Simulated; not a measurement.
# The antisite C_Si in SiC (F-43m) at charge +2

Aim: the structure, spin and electronic states of C_Si in SiC (F-43m) with charge +2. The model is a cell of 54 host atoms with 1 Si taken out and 1 C put in.

Program: an electronic-structure code. Level of theory: plane-wave PAW DFT, r2SCAN and PBEsol; relaxation and single points of a defect supercell at fixed charge in a uniform background. Results are calculated unless marked as measured.

### Step 1. Starting point

The cell holds 54 atoms: 26 Si and 28 C. Cell: a = 9.242 Å, b = 9.242 Å, c = 9.242 Å, α = 60.0°, β = 60.0°, γ = 60.0°. It derives from SiC (space group F-43m). Nearest the centre at fractional (0.333, 0.667, 0.667): C35 at 0.00 Å, C30 at 1.89 Å, C34 at 1.89 Å, C36 at 1.89 Å, C18 at 1.89 Å, Si25 at 3.08 Å, Si23 at 3.08 Å, Si13 at 3.08 Å. The cell carries charge +2.

The host's dielectric constants go in as inputs: 7.06 for the electrons alone, 10.43 with the ions, computed on the host (DFPT, PBEsol, on the r2SCAN cell), and a cell off the functional's own equilibrium shifts the ionic part.

The cell's shortest repeat is 9.2 Å.

### Step 2. Geometry, r2SCAN

Random displacements of about 0.05 Å break the site symmetry at the start, so that the relaxation can reach a distorted minimum if there is one. Forces are taken on a 2×2×2 shifted mesh. The cell holds 2 electrons fewer than the neutral one, with a uniform background that keeps it neutral on the whole.

File qp2.relax/input.yaml:

```yaml
crystal:
  lattice:
    - [0.0, 6.53488873, 6.53488873]
    - [6.53488873, 0.0, 6.53488873]
    - [6.53488873, 6.53488873, 0.0]
  atoms:
    - { symbol: Si, position: [0.0, 0.0, 0.0] }
    - { symbol: C, position: [0.08333333, 0.08333333, 0.08333333] }
    - { symbol: Si, position: [0.0, 0.0, 0.33333333] }
    - { symbol: C, position: [0.08333333, 0.08333333, 0.41666667] }
    - { symbol: Si, position: [0.0, 0.0, 0.66666667] }
    - { symbol: C, position: [0.08333333, 0.08333333, 0.75] }
    - { symbol: Si, position: [0.0, 0.33333333, 0.0] }
    - { symbol: C, position: [0.08333333, 0.41666667, 0.08333333] }
    - { symbol: Si, position: [0.0, 0.33333333, 0.33333333] }
    - { symbol: C, position: [0.08333333, 0.41666667, 0.41666667] }
    - { symbol: Si, position: [0.0, 0.33333333, 0.66666667] }
    - { symbol: C, position: [0.08333333, 0.41666667, 0.75] }
    - { symbol: Si, position: [0.0, 0.66666667, 0.0] }
    - { symbol: C, position: [0.08333333, 0.75, 0.08333333] }
    - { symbol: Si, position: [0.0, 0.66666667, 0.33333333] }
    - { symbol: C, position: [0.08333333, 0.75, 0.41666667] }
    - { symbol: Si, position: [0.0, 0.66666667, 0.66666667] }
    - { symbol: C, position: [0.08333333, 0.75, 0.75] }
    - { symbol: Si, position: [0.33333333, 0.0, 0.0] }
    - { symbol: C, position: [0.41666667, 0.08333333, 0.08333333] }
    - { symbol: Si, position: [0.33333333, 0.0, 0.33333333] }
    - { symbol: C, position: [0.41666667, 0.08333333, 0.41666667] }
    - { symbol: Si, position: [0.33333333, 0.0, 0.66666667] }
    - { symbol: C, position: [0.41666667, 0.08333333, 0.75] }
    - { symbol: Si, position: [0.33333333, 0.33333333, 0.0] }
    - { symbol: C, position: [0.41666667, 0.41666667, 0.08333333] }
    - { symbol: Si, position: [0.33333333, 0.33333333, 0.33333333] }
    - { symbol: C, position: [0.41666667, 0.41666667, 0.41666667] }
    - { symbol: Si, position: [0.33333333, 0.33333333, 0.66666667] }
    - { symbol: C, position: [0.41666667, 0.41666667, 0.75] }
    - { symbol: Si, position: [0.33333333, 0.66666667, 0.0] }
    - { symbol: C, position: [0.41666667, 0.75, 0.08333333] }
    - { symbol: Si, position: [0.33333333, 0.66666667, 0.33333333] }
    - { symbol: C, position: [0.41666667, 0.75, 0.41666667] }
    - { symbol: C, position: [0.33333333, 0.66666667, 0.66666667] }
    - { symbol: C, position: [0.41666667, 0.75, 0.75] }
    - { symbol: Si, position: [0.66666667, 0.0, 0.0] }
    - { symbol: C, position: [0.75, 0.08333333, 0.08333333] }
    - { symbol: Si, position: [0.66666667, 0.0, 0.33333333] }
    - { symbol: C, position: [0.75, 0.08333333, 0.41666667] }
    - { symbol: Si, position: [0.66666667, 0.0, 0.66666667] }
    - { symbol: C, position: [0.75, 0.08333333, 0.75] }
    - { symbol: Si, position: [0.66666667, 0.33333333, 0.0] }
    - { symbol: C, position: [0.75, 0.41666667, 0.08333333] }
    - { symbol: Si, position: [0.66666667, 0.33333333, 0.33333333] }
    - { symbol: C, position: [0.75, 0.41666667, 0.41666667] }
    - { symbol: Si, position: [0.66666667, 0.33333333, 0.66666667] }
    - { symbol: C, position: [0.75, 0.41666667, 0.75] }
    - { symbol: Si, position: [0.66666667, 0.66666667, 0.0] }
    - { symbol: C, position: [0.75, 0.75, 0.08333333] }
    - { symbol: Si, position: [0.66666667, 0.66666667, 0.33333333] }
    - { symbol: C, position: [0.75, 0.75, 0.41666667] }
    - { symbol: Si, position: [0.66666667, 0.66666667, 0.66666667] }
    - { symbol: C, position: [0.75, 0.75, 0.75] }
  host:
    repeats: [3, 3, 3]
    atoms:
      - { symbol: Si, position: [0.0, 0.0, 0.0] }
      - { symbol: C, position: [0.25, 0.25, 0.25] }
total_charge: 2
basis:
  ecutwfc: 500
  xc_grid: 2
hamiltonian:
  xc: r2scan
  pseudopotentials: { kind: paw, paw: { folder: soft_1 } }
kpoints:
  mp_grid: { grid: [2, 2, 2], shift: [0.5, 0.5, 0.5] }
scf:
  occupations: { method: fixed }
  max_iter: 80
output:
  forces: true
  charged_corrections:
    epsilon: 7.06
    static_epsilon: 10.43
    defect_position: [0.333333, 0.666667, 0.666667]
relax:
  f_tol: 0.02
  max_steps: 80
  random_displacement: { amplitude: 0.05, seed: 1928 }
checkpoint:
  write: "../qp2.relax.run"
  compress: false
  write_wavefunctions: true
  write_every: 100000
```

Started as:

```
> dft run input.yaml --threads 4 --pin off --max-ram 7536MiB --backend cpu --events-out ev --progress --plain --runs-dir out
```

Numbers of over 12 decimals in the logs are rounded to 6 here.

Log:

```text
[... repeated set-up lines and file paths are left out, and long positions are rounded to six places ...]
Engine: dft, x86_64-unknown-linux-gnu
Pseudopotentials: kind: paw
Pseudopotential: Si, paw, valence charge 4, recommended cutoff 500 eV (meta_gga), soft_1/Si.paw
Pseudopotential: C, paw, valence charge 4, recommended cutoff 500 eV (meta_gga), soft_1/C.paw
Functional definition: r2SCAN
  parameter k0 = 0.174
  parameter k1 = 0.065
  parameter a1 = 4.9479
  exchange = r2scan_x(k0 = k0, k1 = k1, a1 = a1)
  correlation = r2scan_c
Crystal: 54 atoms, lattice volume = 558.142 Å³
Basis set: ecut = 500 eV, 14163 PW (Γ), exchange–correlation on 144×144×144 points (8 copies of the dense FFT grid, shifted against one another)
Bands: 161, of which v1, the nominal top of the filled ones, is band 107 counted from 1 (106 counted from 0)
Symmetry: 1 space group operations
k-points: 4 of 8 (time reversal used)
Non-local potential: Si, projectors of the file, l = 0: 2, l = 1: 2, l = 2: 1
Non-local potential: C, projectors of the file, l = 0: 2, l = 1: 2, l = 2: 1
PAW form: soft (Blöchl's): semilocal exchange-correlation on the pseudo side does not see the compensation charge
PAW frozen core: Si, regenerated for the run's functional (the file was generated under x = pbe(κ = 0.804, μ = 0.219515), c = pbe(β = 0.066725))
PAW frozen core: C, regenerated for the run's functional (the file was generated under x = pbe(κ = 0.804, μ = 0.219515), c = pbe(β = 0.066725))
PAW one-centre angular grid: Si, 302 points (default); XC on 160 Gauss nodes
PAW one-centre angular grid: C, 302 points (default); XC on 219 of its mesh's 2255 points in the sphere
Initial density: superposition of atomic densities (chi_scale 0.1, normalization cell, long waves kept (reshape's long-wave potential 0.16 eV rms))
Initial wavefunctions: pseudopotential atomic-orbital guess
Functional: x = r2scan, c = r2scan; τ floored in thin density (d = 2e-4 eV/Å³)
SCF iter   1: F=—  HF=-23720.476467 eV  |F-HF|=—  |Δ(HF+E_count)|=         —  Δρ=1.36e-1  dr2=1.34e2  dr2_τ=1.35e1  ethr=3.10e-3  ⟨swp⟩=5.0  Hψ=2253  notcnv=0  defer=205
preconditioner: auto → Resta (q_TF=auto, 2.325 Å⁻¹)  ε∞=3.9  [insulator: Δε(μ)=0.003 eV  Ē_g=13.438 eV  n_scr=112 (ndim 8)  ℏωp=23.0 eV  f_vac=0.000  ε∞_Penn≈3.9]
SCF iter   2: F=—  HF=-23688.556607 eV  |F-HF|=—  |Δ(HF+E_count)|=    3.19e1  Δρ=5.03e-2  dr2=1.34e1  dr2_τ=1.85e0  ethr=3.10e-3  ⟨swp⟩=4.0  Hψ=1591  notcnv=0  defer=202
SCF iter   3: F=—  HF=-23689.102828 eV  |F-HF|=—  |Δ(HF+E_count)|=   5.46e-1  Δρ=2.18e-2  dr2=2.12e0  dr2_τ=1.49e-1  ethr=3.10e-3  ⟨swp⟩=3.0  Hψ=1038  notcnv=0  defer=207
SCF iter   4: F=—  HF=-23689.383327 eV  |F-HF|=—  |Δ(HF+E_count)|=   2.80e-1  Δρ=7.62e-3  dr2=3.28e-1  dr2_τ=2.61e-2  ethr=9.89e-4  ⟨swp⟩=2.2  Hψ=695  notcnv=0  defer=208
SCF iter   5: F=—  HF=-23689.404107 eV  |F-HF|=—  |Δ(HF+E_count)|=   2.08e-2  Δρ=2.51e-3  dr2=6.47e-2  dr2_τ=5.43e-3  ethr=1.53e-4  ⟨swp⟩=2.8  Hψ=788  notcnv=0  defer=208
SCF iter   6: F=—  HF=-23689.400911 eV  |F-HF|=—  |Δ(HF+E_count)|=   3.20e-3  Δρ=1.36e-3  dr2=8.79e-3  dr2_τ=3.55e-4  ethr=3.02e-5  ⟨swp⟩=3.0  Hψ=755  notcnv=0  defer=208
SCF iter   7: F=—  HF=-23689.400508 eV  |F-HF|=—  |Δ(HF+E_count)|=   4.03e-4  Δρ=5.14e-4  dr2=1.47e-3  dr2_τ=9.99e-5  ethr=4.11e-6  ⟨swp⟩=3.0  Hψ=1062  notcnv=0  defer=208
SCF iter   8: F=—  HF=-23689.400438 eV  |F-HF|=—  |Δ(HF+E_count)|=   6.99e-5  Δρ=1.64e-4  dr2=1.44e-4  dr2_τ=1.37e-5  ethr=6.88e-7  ⟨swp⟩=2.0  Hψ=792  notcnv=0  defer=208
SCF iter   9: F=—  HF=-23689.400428 eV  |F-HF|=—  |Δ(HF+E_count)|=   1.00e-5  Δρ=7.73e-5  dr2=2.97e-5  dr2_τ=1.34e-6  ethr=6.71e-8  ⟨swp⟩=2.0  Hψ=786  notcnv=0  defer=208
SCF iter  10: F=-23689.400426 eV  HF=-23689.400427 eV  |F-HF|=8.47e-7  |Δ(HF+E_count)|=   1.88e-6  Δρ=2.85e-5  dr2=3.90e-6  dr2_τ=2.78e-7  ethr=4.67e-9  ⟨swp⟩=4.0  Hψ=1906  notcnv=0
SCF 1 converged in 10 iterations: F = -23689.400426 eV  dr2 = 3.90e-6
  greatest PAW one-centre occupation: 0.666 electrons in one spin orbital (limit 2), on the C atom at site 9 (counted from 0), in its partial waves of l = 0
relax step   1: F+E_penalty+E_count = -23689.40042570 eV  Δ(F+E_penalty+E_count) = +0.000e0 eV  max|allowed force component| = 3.426e0 eV/Å  Δτ_max = 0.0000 Å  (10 SCF iters, dr2 threshold 1.00e-5 eV, accepted)
[... the SCF cycles and remarks between the steps are left out from here to the last step ...]
relax step   2: F+E_penalty+E_count = -23691.73031035 eV  Δ(F+E_penalty+E_count) = -2.330e0 eV  max|allowed force component| = 1.820e0 eV/Å  Δτ_max = 0.1409 Å  (6 SCF iters, dr2 threshold 1.00e-4 eV, accepted)
relax step   3: F+E_penalty+E_count = -23692.56526874 eV  Δ(F+E_penalty+E_count) = -8.350e-1 eV  max|allowed force component| = 2.234e-1 eV/Å  Δτ_max = 0.1095 Å  (6 SCF iters, dr2 threshold 1.00e-4 eV, accepted)
relax step   4: F+E_penalty+E_count = -23692.57720866 eV  Δ(F+E_penalty+E_count) = -1.194e-2 eV  max|allowed force component| = 8.046e-2 eV/Å  Δτ_max = 0.0196 Å  (5 SCF iters, dr2 threshold 3.12e-6 eV, accepted)
relax step   5: F+E_penalty+E_count = -23692.57863879 eV  Δ(F+E_penalty+E_count) = -1.430e-3 eV  max|allowed force component| = 3.097e-2 eV/Å  Δτ_max = 0.0056 Å  (5 SCF iters, dr2 threshold 4.05e-7 eV, accepted)
relax step   6: F+E_penalty+E_count = -23692.57599843 eV  Δ(F+E_penalty+E_count) = +2.640e-3 eV  max|allowed force component| = 7.492e-2 eV/Å  Δτ_max = 0.0077 Å  (6 SCF iters, rejected (line search))
relax step   7: F+E_penalty+E_count = -23692.57882657 eV  Δ(F+E_penalty+E_count) = -1.878e-4 eV  max|allowed force component| = 8.015e-3 eV/Å  Δτ_max = 0.0029 Å  (6 SCF iters, accepted)
relax step   8: F+E_penalty+E_count = -23692.57884383 eV  Δ(F+E_penalty+E_count) = -1.726e-5 eV  max|allowed force component| = 4.426e-3 eV/Å  Δτ_max = 0.0007 Å  (4 SCF iters, accepted)
relax step   9: F+E_penalty+E_count = -23692.57885311 eV  Δ(F+E_penalty+E_count) = -9.279e-6 eV  max|allowed force component| = 6.290e-3 eV/Å  Δτ_max = 0.0004 Å  (3 SCF iters, accepted)
SCF iter   1: F=—  HF=-23692.579128 eV  |F-HF|=—  |Δ(HF+E_count)|=         —  Δρ=2.47e-4  dr2=2.27e-4  dr2_τ=5.60e-5  ethr=8.93e-7  ⟨swp⟩=4.0  Hψ=1172  notcnv=0  defer=208
SCF iter   2: F=—  HF=-23692.579113 eV  |F-HF|=—  |Δ(HF+E_count)|=   1.50e-5  Δρ=1.18e-4  dr2=4.80e-5  dr2_τ=6.51e-7  ethr=1.06e-7  ⟨swp⟩=1.0  Hψ=676  notcnv=0  defer=190
SCF iter   3: F=—  HF=-23692.578877 eV  |F-HF|=—  |Δ(HF+E_count)|=   2.36e-4  Δρ=1.39e-5  dr2=1.35e-6  dr2_τ=3.39e-7  ethr=2.24e-8  ⟨swp⟩=2.2  Hψ=859  notcnv=0  defer=190
SCF iter   4: F=-23692.578876 eV  HF=-23692.578876 eV  |F-HF|=2.01e-8  |Δ(HF+E_count)|=   1.52e-7  Δρ=4.95e-6  dr2=9.60e-8  dr2_τ=3.25e-9  ethr=4.67e-11  ⟨swp⟩=3.2  Hψ=2367  notcnv=0
SCF 10 converged in 4 iterations: F = -23692.578876 eV  dr2 = 9.60e-8
relax step  10: F+E_penalty+E_count = -23692.57887647 eV  Δ(F+E_penalty+E_count) = -2.336e-5 eV  max|allowed force component| = 7.967e-3 eV/Å  Δτ_max = 0.0014 Å  (4 SCF iters, accepted)
NSCF: frozen V_eff on 4 k-points
the band table was solved once a step of the walk had ended and its energy, with any forces and stress, was formed, with the checks that follow a solve (3740 applications of the Hamiltonian). They found nothing against the state; [...]
iter 1 solved again at ethr=4.49e-11 eV; its pass at ethr=3.10e-3 eV (dr2=9.61e-8 eV) is discarded
SCF iter   1: F=—  HF=-23692.578876 eV  |F-HF|=—  |Δ(HF+E_count)|=         —  Δρ=4.95e-6  dr2=9.62e-8  dr2_τ=3.26e-9  ethr=4.49e-11  ⟨swp⟩=1.0  Hψ=1800  notcnv=0
SCF iter   2: F=-23692.578876 eV  HF=-23692.578876 eV  |F-HF|=1.29e-8  |Δ(HF+E_count)|=   2.02e-8  Δρ=2.86e-6  dr2=3.08e-8  dr2_τ=5.26e-10  ethr=4.49e-11  ⟨swp⟩=3.0  Hψ=1515  notcnv=0
SCF 11 converged in 2 iterations: F = -23692.578876 eV  dr2 = 3.08e-8
NSCF: frozen V_eff on 4 k-points
the band table was solved once a step of the walk had ended and its energy, with any forces and stress, was formed, with the checks that follow a solve (2432 applications of the Hamiltonian). They found nothing against the state; [...]
SCF converged after 2 iterations
Free energy (F): -23692.578876 eV
Harris-Foulkes:  -23692.578876 eV  (|F-HF|=1.29e-8)
Internal energy: -23692.578876 eV  (E = F + TS)
E sigma→0 (E₀):  -23692.578876 eV
Fermi energy:    9.164188 eV
--- Per-component energies (eV) ---
  E_band       = 632.820702
  E_kinetic    = 3580.968198
  E_local      = -2647.503281  (includes V_loc(G=0)·N_el)
  E_nonlocal   = 1181.264469
  E_hartree    = 883.841678
  E_xc         = -2696.446355
  E_vxc        = -3143.253526  (∫ρ·V_xc dr)
  E_paw        = -16315.797186  (= ΣΔE_a)
  E_vpaw       = -253.493007  (= ΣTr[D̂ρ^β])
  E_aug_tail   = 0.000386  (compensation charges beyond the density's cutoff)
  E_vtau       = 147.154082  (kinetic-family band-sum trace: ∫τ·v_τ [+ j·A + Jᵃ·Aᵃ] dr)
  E_ewald      = -7676.225855
  E_core_change = -2.680929  (= ΣΔE_core)
  E_smearing   = -0.000000  (= −TS)
  E_closure    = 0.000000  (closes the sum)
  E_deformation_potential = 35.694215  (in the stress; not in F)
  Σ components = -23692.578876   (vs F -23692.578876, Δ=0.00e0)
--- Forces (eV/Å), atoms counted from 1 ---
  atom   1  Si    -0.00111004     0.00123823    -0.00113072
  atom   2  C      0.00005690    -0.00056058    -0.00012344
  [... 2 atoms left out ...]
  atom   5  Si     0.00239682    -0.00131101    -0.00081424
  [... 7 atoms left out ...]
  atom  13  Si     0.00070322     0.00021789    -0.00049486
  [... 4 atoms left out ...]
  atom  18  C      0.00081305    -0.00020821    -0.00117326
  [... 4 atoms left out ...]
  atom  23  Si    -0.00119393    -0.00104766     0.00067575
  [... 6 atoms left out ...]
  atom  30  C     -0.00375223     0.00536023    -0.00362240
  atom  31  Si    -0.00147517    -0.00235734    -0.00156919
  [... 2 atoms left out ...]
  atom  34  C      0.00251622     0.00577787    -0.00208092
  atom  35  C     -0.00144266    -0.00800633     0.00180808
  atom  36  C      0.00240489     0.00420784     0.00215307
  [... 16 atoms left out ...]
  atom  53  Si    -0.00104413    -0.00204220    -0.00061010
  [... 1 atom left out ...]
  max |Σ_I F_I| component: 1.97e-3 eV/Å
--- Charged-cell corrections in eV (Makov–Payne, q = +2.000 e, ε = 10.430) ---
  F (periodic)     = -23692.578876  (uncorrected; the corrections below are reported, never added to it)
  E_corr1          = +0.968625  (monopole, q²α_M/2εL)
  F Makov-Payne    = -23691.610252  (F + E_corr1; no measured alignment; for a localised charge, not one spread in a band: unchecked)
  no potential alignment in this run, which stands beside a crystal: run the host's input off dft write-host-input, and read the two finished runs by dft place-levels (neither reads a slab, a wire or a sheet, whose cell leaves a vacuum)
--- Band table (eV) ---
  k-point 0: bands = ["-6.9494", "-5.9998", "-5.4443", "-4.9910", [... 153 left out ...] "17.6960", "17.6996", "17.7644", "18.0615"]
  k-point 1: bands = ["-6.6818", "-6.1936", "-5.8100", "-5.4946", [... 153 left out ...] "17.7033", "17.7480", "17.8428", "17.8617"]
  [... further k-points left out ...]
--- Relaxed structure (10 steps of the walk, 9 accepted, 0 SCFs on fresh bases) ---
  F+E_penalty+E_count = -23692.57887647 eV   max|allowed force component| = 7.967e-3 eV/Å
  atoms:
    - { symbol: Si, position: [-0.000411, 0.000769, 0.000701] }
    - { symbol: C, position: [0.083006, 0.083620, 0.082964] }
    [... 2 atoms left out ...]
    - { symbol: Si, position: [0.004403, -0.002085, 0.666341] }
    [... 7 atoms left out ...]
    - { symbol: Si, position: [0.004026, 0.666342, -0.001832] }
    [... 4 atoms left out ...]
    - { symbol: C, position: [0.108854, 0.741754, 0.740943] }
    [... 4 atoms left out ...]
    - { symbol: Si, position: [0.331965, -0.001773, 0.666125] }
    [... 6 atoms left out ...]
    - { symbol: C, position: [0.407764, 0.442933, 0.740919] }
    - { symbol: Si, position: [0.332086, 0.665876, -0.001289] }
    [... 2 atoms left out ...]
    - { symbol: C, position: [0.407916, 0.741900, 0.441373] }
    - { symbol: C, position: [0.333514, 0.667066, 0.668985] }
    - { symbol: C, position: [0.407450, 0.741396, 0.740726] }
    [... 16 atoms left out ...]
    - { symbol: Si, position: [0.664451, 0.665777, 0.666148] }
    [... 1 atom left out ...]
```

The job ended after 3.6 min (4 threads of Intel Xeon Platinum 8259CL at 2.50GHz (Skylake/Cascade Lake), shared host; peak memory 2.8 GiB).

Step by step:

```csv
step,energy less that of the first step (eV),largest force component (eV/Å)
1,0.0000,3.4264
2,-2.3299,1.8204
3,-3.1648,0.2234
4,-3.1768,0.0805
5,-3.1782,0.0310
6,-3.1756,0.0749
7,-3.1784,0.0080
8,-3.1784,0.0044
9,-3.1784,0.0063
10,-3.1784,0.0080
```

Relaxation step 6 was tried and not accepted.

The atoms that moved most (Å, from the sites as typed, ahead of the random displacement, the mean shift of all atoms taken out):

```csv
atom,dx,dy,dz,length
C36,-0.120,-0.120,-0.117,0.206
C30,0.109,-0.117,0.113,0.196
C18,-0.116,0.108,0.112,0.194
C34,0.106,0.105,-0.111,0.186
Si33,0.030,0.030,-0.012,0.044
Si17,-0.011,0.030,0.028,0.043
Si29,0.030,-0.010,0.028,0.043
Si21,0.015,0.027,-0.022,0.038
```

The largest force component ends at 0.0080 eV/Å, within the tolerance of 0.02 eV/Å. The energy fell by 3.18 eV, counted from the randomly displaced start.

Neighbours of C35 at the end:

```csv
atom,distance (Å)
C36,1.660
C30,1.692
C18,1.695
C34,1.718
Si31,3.035
Si53,3.039
Si23,3.040
Si25,3.043
Si13,3.044
Si47,3.048
Si5,3.050
Si29,3.052
Si17,3.053
Si51,3.055
Si21,3.056
Si33,3.061
```

Among the atoms that came to bonding distance: C18–C35 1.70 Å (from 1.89); C30–C35 1.69 Å (from 1.89); C36–C35 1.66 Å (from 1.89).

(Part 1 of 2 ends here.)

[Logs are printed without paths, hosts, clocks, repeated set-up lines and the standing remarks that a program may print on its own settings, such as how far it seeks lower states.]

[Hosts, paths, dates, database ids (printed as entryN), source tags and the programs' standing remarks are cut or masked in the printed files.]

[A defect's name tells the site on which it was built; relaxed atoms can leave that site.]

[For some hosts the program warned that the k-mesh of the response run may be too coarse for force constants and the static dielectric constant; such warnings are not shown here.]
